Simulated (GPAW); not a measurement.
# N K-edge XANES of Ca2NF (R-3m)

Aim: the near-edge shape at the N K edge of Ca2NF (R-3m), and what the core hole does to it.

Program: GPAW 26.7.0. Level of theory: X-ray absorption from dipole matrix elements to empty bands, plane-wave PAW LDA. Results are calculated unless marked as measured.

## Step 1: Set-up

Symmetry: R-3m, No. 166, trigonal system. Conventional cell: a = 3.543 Å, b = 3.543 Å, c = 17.465 Å, α = 90.00°, β = 90.00°, γ = 120.00°. Nearest to Ca lie 3 N at 2.40 Å and 3 F at 2.63 Å. F has 6 Ca at 2.63 Å nearest. Nearest to N lie 6 Ca at 2.40 Å. Farther neighbours and most contacts between anions are not listed.

As a file:

```cif
data_structure
_symmetry_space_group_name_H-M 'R-3m:H'
_symmetry_Int_Tables_number 166
_cell_length_a 3.5435
_cell_length_b 3.5435
_cell_length_c 17.4646
_cell_angle_alpha 90.000
_cell_angle_beta 90.000
_cell_angle_gamma 120.000
_cell_volume 189.91
loop_
_atom_site_label
_atom_site_type_symbol
_atom_site_symmetry_multiplicity
_atom_site_Wyckoff_symbol
_atom_site_fract_x
_atom_site_fract_y
_atom_site_fract_z
_atom_site_occupancy
Ca1 Ca 6 c 0.00000 0.00000 0.73860 1
F1 F 3 b 0.66667 0.33333 0.83333 1
N1 N 3 a 0.00000 0.00000 0.00000 1
```

## Step 2: Ground state of the crystal

A plain self-consistent run shows whether there is a gap, which decides the set-up of the core-hole run.

Contents of scf.py:

```python
import numpy as np
from ase import Atoms
from ase.parallel import parprint, paropen
from gpaw import GPAW, PW, FermiDirac, Mixer, MixerDif, setup_paths
from gpaw.test import gen
setup_paths.insert(0, '.')
gen('N', name='nch1s', xcname='LDA', corehole=(1, 0, 0), write_xml=True)
from gpaw.mpi import world
world.barrier()

atoms = Atoms('Ca2FN',
    cell=[[1.77174161, 1.0229155, 5.82152056],
     [-1.77174161, 1.0229155, 5.82152056],
     [0, -2.04583099, 5.82152056]],
    scaled_positions=[[0.738598, 0.738598, 0.738598],
     [0.261402, 0.261402, 0.261402],
     [0.5, 0.5, 0.5],
     [0, 0, 0]],
    pbc=True)
atoms.calc = calc = GPAW(legacy_gpaw=True, mode=PW(500, force_complex_dtype=True), xc='LDA', setups={3: 'nch1s'},
    kpts={'size': (8, 8, 8), 'gamma': True}, occupations=FermiDirac(0.05),
    charge=0, mixer=Mixer(0.1, 5, 50), maxiter=150,
    convergence={'density': 0.0001, 'eigenstates': 1e-6}, txt='scf.txt')
energy = atoms.get_potential_energy() + calc.get_reference_energy()
ef = calc.get_fermi_level()
out = dict(energy=energy, fermi=ef, forces=atoms.get_forces().tolist())
parprint(f'all-electron energy {energy:.4f} eV, Fermi level {ef:.4f} eV')
ev = np.array([[calc.get_eigenvalues(k, s) for k in range(len(calc.get_ibz_k_points()))] for s in range(calc.get_number_of_spins())])
out['homo'], out['lumo'], out['counts'] = ev[ev < ef].max(), ev[ev > ef].min(), sorted(set((ev < ef).sum((0, 2)).tolist()))
out['filled'] = (ev[:, 0] < ef).sum(1).tolist()
import json
with paropen('out.json', 'w') as f:
    json.dump(out, f)
```

The run is started by

```console
$ OMP_NUM_THREADS=1 mpirun -n 4 gpaw python scf.py
```

Numbers of over 12 decimals in the logs are rounded to 6 here.

The program printed:

```text
Input parameters:
  convergence: {density: 0.0001,
                eigenstates: 1e-06}
  kpts: {gamma: True,
         size: (8, 8, 8)}
  maxiter: 150
  mixer: {backend: pulay,
          beta: 0.1,
          method: separate,
          nmaxold: 5,
          weight: 50}
  mode: {ecut: 500.0,
         force_complex_dtype: True,
         name: pw}
  occupations: {fixmagmom: False,
                name: fermi-dirac,
                width: 0.05}
  setups: {3: nch1s}

Initialize ...

[... PAW data sets ...]

Reference energy: -41102.658944  # eV

Spin-paired calculation

[... convergence settings ...]
Symmetries present (total): 4
  [... symmetry matrices ...]

512 k-points: 8 x 8 x 8 Monkhorst-Pack grid + [1/16,1/16,1/16]
150 k-points in the irreducible part of the Brillouin zone
       k-points in crystal coordinates                weights
   0:     0.00000000    0.00000000    0.00000000          1/512
   1:     0.00000000    0.00000000    0.12500000          2/512
   2:     0.00000000    0.00000000    0.25000000          2/512
   3:     0.00000000    0.00000000    0.37500000          2/512
   4:     0.00000000    0.00000000    0.50000000          1/512
   5:     0.12500000   -0.12500000    0.00000000          2/512
   6:     0.12500000   -0.12500000    0.12500000          4/512
   7:     0.12500000   -0.12500000    0.25000000          4/512
   8:     0.12500000   -0.12500000    0.37500000          4/512
   9:     0.12500000   -0.12500000    0.50000000          2/512
          ...
 149:     0.50000000    0.50000000    0.50000000          1/512

Wave functions: Plane wave expansion
  Cutoff energy: 500.000 eV
  Number of coefficients (min, max): 1586, 1630
  Pulay-stress correction: 0.000000 eV/Ang^3 (de/decut=0.000000)
  Using FFTW library
  Wavefunction extrapolation:
    Improved wavefunction reuse through dual PAW basis

Occupation numbers: Fermi-Dirac:
  width: 0.0500  # eV

Eigensolver
   Davidson(niter=2)

Densities:
  Coarse grid: 32*32*32 grid
  Fine grid: 64*64*64 grid
  Total Charge: 0.000000

Density mixing:
  Method: separate
  Backend: pulay
  Linear mixing parameter: 0.1
  old densities: 5
  Width of damping distribution: 1.1
  Damping of long wavelength oscillations: 50

[... Hamiltonian set-up ...]
Number of atoms: 4
Number of atomic orbitals: 18
Number of bands in calculation: 18
Number of valence electrons: 32
Bands to converge: occupied

... initialized

Initializing position-dependent things.

Density initialized from atomic densities
Creating initial wave functions:
  18 bands from LCAO basis set

       Ca

       F

       Ca

       N

Atomic positions and initial magnetic moments

Positions:
   0 Ca     0.000000    0.000000   12.899290    ( 0.0000,  0.0000,  0.0000)
   1 Ca    -0.000000    0.000000    4.565271    ( 0.0000,  0.0000,  0.0000)
   2 F      0.000000    0.000000    8.732281    ( 0.0000,  0.0000,  0.0000)
   3 N      0.000000    0.000000    0.000000    ( 0.0000,  0.0000,  0.0000)

Unit cell:
           periodic     x           y           z      points  spacing
  1. axis:    yes    1.771742    1.022916    5.821521    32     0.0945
  2. axis:    yes   -1.771742    1.022916    5.821521    32     0.0945
  3. axis:    yes    0.000000   -2.045831    5.821521    32     0.0945

  Lengths:   6.170537   6.170537   6.170537
  Angles:   33.372332  33.372332  33.372332

Effective grid spacing dv^(1/3) = 0.1245

iter:   1   -27.243790
iter:   2   -25.322019   -0.32  -0.97
iter:   3   -24.156683   -0.21  -1.11
iter:   4   -24.094143   -1.51  -1.36
iter:   5   -24.061020   -2.12  -1.52
iter:   6   -24.092515   -1.34  -1.94
iter:   7   -24.053019   -2.73  -2.01
iter:   8   -24.036566   -2.21  -2.16
iter:   9   -24.044180   -2.69  -2.69
iter:  10   -24.036664c  -2.85  -2.44
iter:  11   -24.037026c  -2.98  -2.89
iter:  12   -24.036653c  -3.98  -3.12
iter:  13   -24.036618c  -5.01  -3.36
iter:  14   -24.036641c  -4.90  -3.52
iter:  15   -24.036615c  -5.20  -3.50
iter:  16   -24.036645c  -5.24  -3.67
iter:  17   -24.036617c  -5.03  -3.60
iter:  18   -24.036617c  -6.16c -4.36c

Converged after 18 iterations.

Dipole moment: (0.000000, 0.000000, 0.000000) |e|*Ang

Energy contributions relative to reference atoms: (reference = -41102.658944)

Kinetic:        +12.010037
Potential:       -6.001376
External:        +0.000000
XC:             -28.852094
Entropy (-ST):   -0.000000
Local:           -1.193185
SIC:             +0.000000
--------------------------
Free energy:    -24.036617
Extrapolated:   -24.036617

Showing only first 2 kpts
 Kpt  Band  Eigenvalues  Occupancy
  0    14      4.90359    2.00000
  0    15      4.90359    2.00000
  0    16      6.61420    0.00000
  0    17     10.79794    0.00000

  1    14      4.52390    2.00000
  1    15      4.90275    2.00000
  1    16      7.11787    0.00000
  1    17      9.17935    0.00000

Fermi level: 5.87822

Gap: 1.711 eV
Transition (v -> c):
  (s=0, k=0, n=15, [0.00, 0.00, 0.00]) -> (s=0, k=0, n=16, [0.00, 0.00, 0.00])
No difference between direct/indirect transitions

Forces in eV/Ang:
  0 Ca    0.00000    0.00000   -0.04803
  1 Ca    0.00000   -0.00000    0.04803
  2 F     0.00000    0.00000    0.00000
  3 N     0.00000    0.00000    0.00000
Scalar-relativistic atomic LDA calculation for N (Nitrogen, Z=7)
Core hole in 1s state (1s occupation: 2.0)
300 radial gridpoints.
|------------------------------------------------|
|------------------------------------------------|
[... the atom generator's iteration count ...]

Energy contributions:
-------------------------
Kinetic:      +53.816217
XC:            -6.142385
Potential:   -101.727472
-------------------------
Total:        -54.053639

state      eigenvalue         ekin         rmax
-----------------------------------------------
1s^2.0 :   -14.019608    21.782698        0.149
2s^2.0 :    -0.676924     2.368146        1.016
2p^3.0 :    -0.265967     1.838177        0.965
-----------------------------------------------
(units: Bohr and Hartree)

Generating PAW setup
Kinetic energy of the core from tauc = 43.592016
Cutoffs:
rc(s)=1.140
rc(p)=1.000
rc(d)=1.090
rc(vbar)=1.120
rc(comp)=1.090
rc(nct)=1.140

Kinetic energy of the core states: 43.565395
Charge: 0.0
Core electrons: 2.0
Valence electrons: 5.0
Pseudo-core charge: 0.013034
Shape function alpha=8.417
Pseudo-electron charge 5.012684
state    eigenvalue         norm
--------------------------------
2s(2) :    -0.676924     1.071713
*s    :     0.323076
2p(3) :    -0.265967     0.952074
*p    :     0.734033
*d    :     0.000000
--------------------------------

Diagonalizing with gridspacing h=0.050

state   all-electron     PAW
-------------------------------
2s:      -0.676924    -0.677975
2p:      -0.265967    -0.268121
*d:                    0.048644
*f:                    0.076426
-------------------------------
all-electron energy -41126.6956 eV, Fermi level 5.8782 eV
```

It took 30 s on 4 MPI ranks of Intel Xeon Platinum 8488C (Sapphire Rapids), shared host; peak memory 0.23 GiB; 2 min of CPU time.

The mesh shows a gap of 1.71 eV, so the hole is first treated in a charged cell, without the excited electron.

## Step 3: Spectrum without a core hole, N atom 4

This cheap baseline ignores the attraction of the hole: it shows the absorber's empty states as they are in the ground state. The data set with a hole of occupation 0 only carries the core orbital.

The absorber has 6 Ca at 2.40 Å (octahedral, site symmetry -3m).

Contents of xas.py:

```python
import numpy as np
from ase import Atoms
from ase.parallel import parprint, paropen
from gpaw import GPAW, PW, FermiDirac, Mixer, MixerDif, setup_paths
from gpaw.test import gen
setup_paths.insert(0, '.')
gen('N', name='nch1s', xcname='LDA', corehole=(1, 0, 0), write_xml=True)
from gpaw.mpi import world
world.barrier()

atoms = Atoms('Ca2FN',
    cell=[[1.77174161, 1.0229155, 5.82152056],
     [-1.77174161, 1.0229155, 5.82152056],
     [0, -2.04583099, 5.82152056]],
    scaled_positions=[[0.738598, 0.738598, 0.738598],
     [0.261402, 0.261402, 0.261402],
     [0.5, 0.5, 0.5],
     [0, 0, 0]],
    pbc=True)
atoms.calc = calc = GPAW(legacy_gpaw=True, mode=PW(500, force_complex_dtype=True), xc='LDA', setups={3: 'nch1s'},
    kpts={'size': (8, 8, 8), 'gamma': True}, occupations=FermiDirac(0.02),
    charge=0, mixer=Mixer(0.1, 5, 50), maxiter=150,
    convergence={'density': 0.0001, 'eigenstates': 1e-6}, txt='scf.txt')
energy = atoms.get_potential_energy() + calc.get_reference_energy()
ef = calc.get_fermi_level()
out = dict(energy=energy, fermi=ef, forces=atoms.get_forces().tolist())
parprint(f'all-electron energy {energy:.4f} eV, Fermi level {ef:.4f} eV')
ev = np.array([[calc.get_eigenvalues(k, s) for k in range(len(calc.get_ibz_k_points()))] for s in range(calc.get_number_of_spins())])
out['homo'], out['lumo'], out['counts'] = ev[ev < ef].max(), ev[ev > ef].min(), sorted(set((ev < ef).sum((0, 2)).tolist()))
out['filled'] = (ev[:, 0] < ef).sum(1).tolist()

from ase.units import Ha
from gpaw.xas import dipole_matrix_elements
nb = int(calc.get_number_of_electrons() / 2) + 41
top, nb = nb, nb + 8 + nb // 12
nscf = calc.fixed_density(kpts={'size': (7, 7, 7), 'gamma': True}, nbands=nb,
    convergence={'bands': top, 'eigenstates': 5e-3}, maxiter=60, txt='nscf.txt')
cell = atoms.cell.array
ops = [cell.T @ U.T @ np.linalg.inv(cell.T) for U in nscf.wfs.kd.symmetry.op_scc]
filled = [16]  # bands filled in the ground state, by spin
E = np.arange(-25, 34, 0.1)
fwhm = np.interp(E, [4, 25], [0.9, 3.5])
Y, X, zero, highest = 0, 0, 1e9, 1e9
for spin in range(nscf.get_number_of_spins()):
    wfs = nscf.wfs
    mine = wfs.bd.get_slice()  # this rank's bands
    A = dipole_matrix_elements(wfs.setups[3])
    eps = np.zeros((wfs.kd.nibzkpts, nb))
    d = np.zeros((3, A.shape[1], wfs.kd.nibzkpts, nb), complex)
    for kpt in wfs.kpt_u:
        if kpt.s == spin and 3 in kpt.P_ani:
            eps[kpt.k, mine] = kpt.eps_n * Ha
            d[:, :, kpt.k, mine] = (kpt.weight * wfs.nspins / 2) ** 0.5 * np.inner(A, kpt.P_ani[3])
    world.sum(eps)
    world.sum(d)
    T = np.einsum('amkn,bmkn->abkn', d, d.conj()).real
    T = sum(np.einsum('ai,ijkn,bj->abkn', R, T, R) for R in ops) / len(ops)
    empty = np.ones_like(eps, bool) & (np.arange(nb) >= filled[spin])
    zero, highest = min(zero, eps[empty].min()), min(highest, eps[:, top - 1].min())
    lines = [(eps, T, empty)] if spin == 0 else lines + [(eps, T, empty)]
for eps, T, empty in lines:
    f = np.einsum('aakn->akn', T).reshape(3, -1)
    x = eps.ravel() - zero
    w = np.interp(x, E, fwhm) / 2.35482
    g = np.exp(-0.5 * ((E[:, None] - x) / w) ** 2) / (w * (2 * np.pi) ** 0.5)
    Y = Y + (f * empty.ravel()) @ g.T
    X = X + (f * ~empty.ravel()) @ g.T
out.update(E=E.round(2).tolist(), xas=Y.tolist(), xes=X.tolist(), zero=zero, valid=highest - zero, nk=len(eps), nb=nb)
for i in range(0, len(E), 10):
    parprint(f'{E[i]:7.2f}', *(f'{v:10.3e}' for v in Y[:, i]))
import json
with paropen('out.json', 'w') as f:
    json.dump(out, f)
```

The run is started by

```console
$ OMP_NUM_THREADS=1 mpirun -n 4 gpaw python xas.py
```

The program printed:

```text
Input parameters:
  convergence: {density: 0.0001,
                eigenstates: 1e-06}
  kpts: {gamma: True,
         size: (8, 8, 8)}
  maxiter: 150
  mixer: {backend: pulay,
          beta: 0.1,
          method: separate,
          nmaxold: 5,
          weight: 50}
  mode: {ecut: 500.0,
         force_complex_dtype: True,
         name: pw}
  occupations: {fixmagmom: False,
                name: fermi-dirac,
[...]
*p    :     0.734033
*d    :     0.000000
--------------------------------

Diagonalizing with gridspacing h=0.050

state   all-electron     PAW
-------------------------------
2s:      -0.676924    -0.677975
2p:      -0.265967    -0.268121
*d:                    0.048644
*f:                    0.076426
-------------------------------
all-electron energy -41126.6956 eV, Fermi level 5.8046 eV
[...]
32.00  1.524e-04  1.524e-04  1.141e-04
  33.00  1.547e-04  1.547e-04  1.019e-04
[key lines of the parts left out:]
Converged after 18 iterations.
Dipole moment: (0.000000, 0.000000, 0.000000) |e|*Ang
Free energy:    -24.036617
Fermi level: 5.80459
```

It took 54 s on 4 MPI ranks; peak memory 0.37 GiB; 3.6 min of CPU time.

The N K spectrum, N atom 4, no core hole (energy from the lowest empty level; intensity scaled to a mean of 1 over the first 20 eV; polarised curves are means over the symmetry-equivalent atoms):

```
E (eV)  isotropic  ε ⊥ c  ε ∥ c
  -2.0       0.00   0.00   0.00
  -1.5       0.00   0.00   0.00
  -1.0       0.00   0.00   0.00
  -0.5       0.00   0.00   0.00
   0.0       0.01   0.01   0.01
   0.5       0.08   0.08   0.09
   1.0       0.22   0.21   0.22
   1.5       0.32   0.30   0.34
   2.0       0.50   0.38   0.76
   2.5       0.83   0.61   1.29
   3.0       1.09   0.82   1.63
   3.5       1.26   0.96   1.86
   4.0       1.76   1.59   2.09
   4.5       1.97   1.99   1.92
   5.0       1.68   1.60   1.84
   5.5       1.68   1.54   1.97
   6.0       2.34   2.46   2.11
   6.5       2.81   3.20   2.02
   7.0       2.32   2.57   1.83
   7.5       1.47   1.35   1.70
   8.0       1.01   0.75   1.53
   8.5       0.88   0.67   1.31
   9.0       0.90   0.76   1.19
   9.5       1.06   0.95   1.27
  10.0       1.23   1.20   1.29
  10.5       1.24   1.32   1.07
  11.0       1.10   1.27   0.76
  11.5       0.97   1.20   0.52
  12.0       0.94   1.21   0.41
  12.5       0.99   1.26   0.45
  13.0       1.03   1.24   0.61
  13.5       1.02   1.14   0.79
  14.0       0.94   0.96   0.90
  14.5       0.82   0.77   0.91
  15.0       0.70   0.63   0.86
  15.5       0.61   0.53   0.78
  16.0       0.55   0.47   0.70
  16.5       0.49   0.42   0.62
  17.0       0.44   0.40   0.54
  17.5       0.42   0.39   0.47
  18.0       0.41   0.41   0.43
  18.5       0.44   0.45   0.41
  19.0       0.48   0.50   0.43
  19.5       0.54   0.56   0.50
  20.0       0.63   0.62   0.63
  20.5       0.73   0.69   0.82
  21.0       0.86   0.76   1.06
  21.5       0.99   0.83   1.30
  22.0       1.10   0.91   1.49
  22.5       1.19   1.00   1.57
  23.0       1.24   1.09   1.54
  23.5       1.25   1.17   1.41
  24.0       1.21   1.20   1.23
  24.5       1.13   1.17   1.03
  25.0       1.01   1.09   0.84
  25.5       0.87   0.96   0.69
  26.0       0.74   0.83   0.58
  26.5       0.64   0.71   0.51
  27.0       0.58   0.63   0.48
  27.5       0.56   0.59   0.49
  28.0       0.57   0.59   0.53
  28.5       0.60   0.61   0.59
  29.0       0.66   0.66   0.65
  29.5       0.71   0.71   0.72
```

Main maxima below 24 eV (height): 4.4 eV (1.98), 6.5 eV (2.81), 10.3 eV (1.26), 13.2 eV (1.04) and 23.3 eV (1.25). A K edge sees empty p states on the absorber.

The same matrix elements for filled bands give the N K emission of N atom 4 (ground-state approximation; energy from the lowest empty level, largest value 1):

```
E (eV)  emission
-24.00      0.00
-23.25      0.00
-22.50      0.00
-21.75      0.00
-21.00      0.00
-20.25      0.00
-19.50      0.00
-18.75      0.00
-18.00      0.00
-17.25      0.00
-16.50      0.00
-15.75      0.00
-15.00      0.00
-14.25      0.00
-13.50      0.00
-12.75      0.00
-12.00      0.00
-11.25      0.00
-10.50      0.00
 -9.75      0.00
 -9.00      0.00
 -8.25      0.00
 -7.50      0.00
 -6.75      0.00
 -6.00      0.00
 -5.25      0.00
 -4.50      0.00
 -3.75      0.03
 -3.00      0.42
 -2.25      0.96
 -1.50      0.51
 -0.75      0.02
  0.00      0.00
  0.75      0.00
  1.50      0.00
  2.25      0.00
  3.00      0.00
```

Emission maxima: -2.0 eV (1.00).

## Step 4: Reference energy of the supercell

The photon energy needs a difference of total energies, so the cell and mesh of the coming hole run are first run without a hole.

scf.py, as its differences from that of step 2:

```diff
@@ -10,13 +10,21 @@
 
-atoms = Atoms('Ca2FN',
-    cell=[[1.77174161, 1.0229155, 5.82152056],
-     [-1.77174161, 1.0229155, 5.82152056],
-     [0, -2.04583099, 5.82152056]],
-    scaled_positions=[[0.738598, 0.738598, 0.738598],
-     [0.261402, 0.261402, 0.261402],
-     [0.5, 0.5, 0.5],
-     [0, 0, 0]],
+atoms = Atoms('Ca6F3N3',
+    cell=[[-5.31522483, -3.06874649, 0],
+     [5.31522483, -3.06874649, 0],
+     [1.77174161, 1.0229155, 5.82152056]],
+    scaled_positions=[[0.738598, 0, 0.215794],
+     [0.40526467, 0.33333333, 0.215794],
+     [0.07193133, 0.66666667, 0.215794],
+     [0.261402, 0, 0.784206],
+     [0.92806867, 0.33333333, 0.784206],
+     [0.59473533, 0.66666667, 0.784206],
+     [0.5, 0, 0.5],
+     [0.16666667, 0.33333333, 0.5],
+     [0.83333333, 0.66666667, 0.5],
+     [0, 0, 0],
+     [0.66666667, 0.33333333, 0],
+     [0.33333333, 0.66666667, 0]],
     pbc=True)
-atoms.calc = calc = GPAW(legacy_gpaw=True, mode=PW(500, force_complex_dtype=True), xc='LDA', setups={3: 'nch1s'},
-    kpts={'size': (8, 8, 8), 'gamma': True}, occupations=FermiDirac(0.05),
+atoms.calc = calc = GPAW(legacy_gpaw=True, mode=PW(500, force_complex_dtype=True), xc='LDA', setups={9: 'nch1s'},
+    kpts={'size': (3, 3, 3), 'gamma': True}, occupations=FermiDirac(0.02),
     charge=0, mixer=Mixer(0.1, 5, 50), maxiter=150,
```

The run is started by

```console
$ OMP_NUM_THREADS=1 mpirun -n 4 gpaw python scf.py
```

The program printed:

```text
Input parameters:
  convergence: {density: 0.0001,
                eigenstates: 1e-06}
  kpts: {gamma: True,
         size: (3, 3, 3)}
  maxiter: 150
  mixer: {backend: pulay,
          beta: 0.1,
          method: separate,
          nmaxold: 5,
          weight: 50}
  mode: {ecut: 500.0,
         force_complex_dtype: True,
         name: pw}
  occupations: {fixmagmom: False,
                name: fermi-dirac,
[...]
2s(2) :    -0.676924     1.071713
*s    :     0.323076
2p(3) :    -0.265967     0.952074
*p    :     0.734033
*d    :     0.000000
--------------------------------

Diagonalizing with gridspacing h=0.050

state   all-electron     PAW
-------------------------------
2s:      -0.676924    -0.677975
2p:      -0.265967    -0.268121
*d:                    0.048644
*f:                    0.076426
-------------------------------
all-electron energy -123380.0898 eV, Fermi level 5.8388 eV
[key lines of the parts left out:]
Converged after 19 iterations.
Dipole moment: (0.000000, -0.000000, 0.000000) |e|*Ang
Free energy:    -72.112969
Fermi level: 5.83879
```

The job ended after 22 s (4 MPI ranks; peak memory 0.27 GiB; 87 s of CPU time).

Reference energy: -123380.090 eV with the cores included.

(Continued in part 2 of 2.)

[Banner, clock and machine lines of the logs are left out without a mark of their own.]

[Logs are printed without paths, hosts, clocks, repeated set-up lines and the standing remarks that a program may print on its own settings, such as how far it seeks lower states.]

[Hosts, paths, dates, database ids (printed as entryN), source tags and the programs' standing remarks are cut or masked in the printed files.]

[Lists of maxima count a maximum above −3 eV only where it reaches 4 % of the highest in the window and stands out from its surroundings by 2 % of it (1.5 % where it reaches 55 %); shoulders and weaker maxima are passed over, and of the rest the first, up to two pre-edge ones and the few strongest are named.]
